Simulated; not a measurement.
# SiO2 (P3_121):Be_Si, thermodynamic levels from a 72-atom cell, part 2 of 2

Wanted: the transition levels of a substitutional impurity in SiO2 (P3_121), from a cell of 72 host atoms with 1 Si taken out and 1 Be put in.

Place-levels on r2SCAN runs: charge-transition levels and formation energies with image-charge correction and potential alignment at the atomic sites; PAW set soft_1.

So far: The structure; What was run first; Placing the levels, r2SCAN.

## Step 3: Placing the levels, r2SCAN (continued)

Levels between the charges placed, in eV above the valence top:

```csv
,gap (eV),(+1/0),(0/−1),(−1/−2)
r2SCAN,6.60,0.07,1.32,2.65
```

Corrections by state:

```csv
charge,moment (μB),image terms and alignment (eV),band filling (eV),ε used,"over the lowest of its charge, as the program ranks them, band filling apart (eV)"
+1,3.0,0.187,-,"principal values (4.64, 4.64, 4.86)",0.000
0,2.0,0.000,-,-,0.000
−1,1.0,0.551,-,"principal values (4.64, 4.64, 4.86)",0.000
−2,0.0,1.881,-,"principal values (4.64, 4.64, 4.86)",0.000
+1,1.0,0.190,-,"principal values (4.64, 4.64, 4.86)",0.103
0,0.0,0.000,-,-,0.588
```

The charged structures listed were also run neutral, and place-levels reads from each pair, by the potential or the spins, how wide the charge is by which they differ; that can be the carrier of either run.

```csv
charge,rms radius (Å),spread where it is widest against the cell (Å),wide from (Å),reading
+1,2.3,1.72,1.88,narrow
−1,2.3,1.26,1.48,narrow
−2,3.3,2.29,1.88,wide
```

The neutral runs of these pairs need not share the spin of the lowest neutral state, and very wide values only mean spread over the cell.

From the program's caveats on the states, each cut to its opening words:

- charge +1 (3 μB): its displacements don't fall off away from the defect: farther atoms stand 0.026 Å off the host's places
- charge +1 (3 μB), 0 (2 μB), −1 (1 μB), +1 (1 μB): flagged: stability check not made
- charge 0 (2 μB): its displacements don't fall off away from the defect: farther atoms stand 0.028 Å off the host's places
- charge −1 (1 μB): its displacements don't fall off away from the defect: farther atoms stand 0.025 Å off the host's places
- charge −2: it parts from the run at its places by a charge that spreads by about 2.3 Å along one vector (1.9 Å or more is wide), by its potential at epsilon [2.49, 2.49, [...]
- charge −2: its alignment with the host at atomic sites is doubtful: the mean over the far sites moves by -0.0966 eV from their farther parts to their nearer, more than [...]
- charge −2: its displacements don't fall off away from the defect: farther atoms stand 0.038 Å off the host's places
- charge +1 (1 μB): its displacements don't fall off away from the defect: farther atoms stand 0.021 Å off the host's places
- charge 0: its displacements don't fall off away from the defect: farther atoms stand 0.015 Å off the host's places

The host's formation energy from the elements is -3.018 eV per atom; it sets how far the chemical potentials can move.

Limit set by the element alone; other compounds of these elements are not counted. Chemical potentials from the elements' reference states: O 0.00 eV, Si -9.06 eV, Be 0.00 eV. Formation energy by charge state (O-rich; gap 6.60 eV):

```csv
charge,at valence top (eV),at conduction bottom (eV),correction included (eV)
+1,-2.33,4.27,0.19
0,-2.26,-2.26,0.00
−1,-0.94,-7.54,0.55
−2,1.71,-11.49,1.88
```

Fermi level (eV), lowest formation energy (eV) and a bar from the least value:
```
     0.00      -2.33 ##############################
     0.60      -2.26 ##############################
     1.20      -2.26 ##############################
     1.80      -2.74 ############################
     2.40      -3.34 ##########################
     3.00      -4.28 #######################
     3.60      -5.49 ###################
     4.20      -6.69 ################
     4.80      -7.89 ############
     5.40      -9.09 ########
     6.00     -10.29 ####
     6.60     -11.49
```

Limit set by the element alone; other compounds of these elements are not counted. Chemical potentials from the elements' reference states: Si 0.00 eV, O -4.53 eV, Be 0.00 eV. Formation energies (Si-rich), with the Fermi level at the valence top and at the conduction bottom (gap 6.60 eV):

```csv
charge,at valence top (eV),at conduction bottom (eV),correction included (eV)
+1,6.72,13.33,0.19
0,6.80,6.80,0.00
−1,8.11,1.51,0.55
−2,10.77,-2.43,1.88
```

(Fermi level (eV), lowest formation energy (eV)): (0.00, 6.72), (0.60, 6.80), (1.20, 6.80), (1.80, 6.31), (2.40, 5.71), (3.00, 4.77), (3.60, 3.56), (4.20, 2.36), (4.80, 1.16), (5.40, -0.04), (6.00, -1.24), (6.60, -2.43)

## Step 4: Effect of the sampling

The relaxations' own energies give the levels at their sampling, for comparison.

Contents of levels.relax_mesh.yaml:

```yaml
host:
  run: host.relax.run
states: [qm2.relax.run, qm1_M1.relax.run, q0.relax.run, q0_M2.relax.run, qp1_M1.relax.run, qp1_M3.relax.run]
chemical_potentials:
  Si:
    energy: -639.06578
    dataset: <sha256 of the dataset>
  Be:
    energy: -93.340556
    dataset: "<sha256 of the dataset>"
```

Started as:

```sh
dft place-levels levels.relax_mesh.yaml -- --threads 4 --pin off --max-ram 15073MiB
```

Log:

```text
(+1/0) 0.076 eV above the valence edge, 6.525 eV under the conduction edge
(0/-1) 1.318 eV above the valence edge, 5.284 eV under the conduction edge
(-1/-2) 2.653 eV above the valence edge, 3.948 eV under the conduction edge
formation energy of charge +1: +6.720 eV with the Fermi level at the valence edge
formation energy of charge 0: +6.797 eV with the Fermi level at the valence edge
formation energy of charge -1: +8.114 eV with the Fermi level at the valence edge
formation energy of charge -2: +10.768 eV with the Fermi level at the valence edge
  edges by r2scan, gap 6.602 eV; the host is sampled to repeats of 14.64 Å
[... the lines on each state left out ...]
```

Elapsed: 0.2 s, on 4 threads of Arm Neoverse V1, shared host.

Levels between neighbouring charges, in eV above the valence top:

```csv
,gap (eV),(+1/0),(0/−1),(−1/−2)
"one point at (¼, ¼, ¼)",6.60,0.08,1.32,2.65
a 2×2×2 shifted mesh,6.60,0.07,1.32,2.65
```

Going from one point at (¼, ¼, ¼) to a 2×2×2 shifted mesh moves the levels that carry no band-filling term by up to 0.00 eV and formation energies against the elements by up to 0.00 eV.

## Step 5: Outcome

```
gap of the host                                                          : 6.60 eV (r2SCAN)
level (plus 1/0)                                                         : 0.07 eV above the valence top
level (0/minus 1)                                                        : 1.32 eV above the valence top
level (minus 1/minus 2)                                                  : 2.65 eV above the valence top
lowest of the charges placed, just above the valence top (0.02 eV)       : +1
lowest of the charges placed, just below the conduction bottom (0.02 eV) : −2
lowest formation energy at mid-gap of the charges run, O-rich            : -4.89 eV
lowest formation energy at mid-gap of the charges run, Si-rich           : 4.17 eV
```

In words: Of the charges placed (−2, −1, 0 and +1), the lowest changes at 0.07 eV (+1/0), 1.32 eV (0/−1) and 2.65 eV (−1/−2) above the valence top, in a gap of 6.60 eV. (+1/0) lies nearer to a band edge than the share of the finite-size correction in it (0.19 eV), and that correction holds for a localised charge alone. (+1/0) lies 0.07 eV from a band edge, less than the doubt on such levels. Charges above +1 and below −2 were not placed, so these runs say nothing of levels that involve them. States placed: +1 at 3 μB and 1 μB; 0 at 2 μB and 0 μB; −1 at 1 μB; −2 at 0 μB. Other spin states or structures, where not listed, weren't placed. Corrections reach 1.9 eV, so the cell is small for these charges and their levels are rough. Be is taken at its element; compounds, which aren't counted here, bound the chemical potentials and would shift these formation energies. The lowest formation energy (O-rich) is negative across the gap, so the defect would form by itself: these chemical potentials lie beyond what competing compounds allow, or the host is unstable against it. Going from one point at (¼, ¼, ¼) to a 2×2×2 shifted mesh moves the levels that carry no band-filling term by up to 0.00 eV and formation energies against the elements by up to 0.00 eV. The program doubts the alignment of potentials for at least one state, a sign that the cell is small. Limits: r2SCAN makes the gap too small and tends to spread out bound carriers; where a gas molecule sets a chemical potential or the host's formation energy, its binding is uncorrected.

[Logs are printed without paths, hosts, clocks, repeated set-up lines and the standing remarks that a program may print on its own settings, such as how far it seeks lower states.]

[Hosts, paths, dates, database ids (printed as entryN), source tags and the programs' standing remarks are cut or masked in the printed files.]

[Where a table of states has a column of steps, it counts the stored structures, which are thinned; the runs took as many ionic steps or more.]

[A defect's name tells the site on which it was built; relaxed atoms can leave that site.]

[For some hosts the program warned that the k-mesh of the response run may be too coarse for force constants and the static dielectric constant; such warnings are not shown here.]
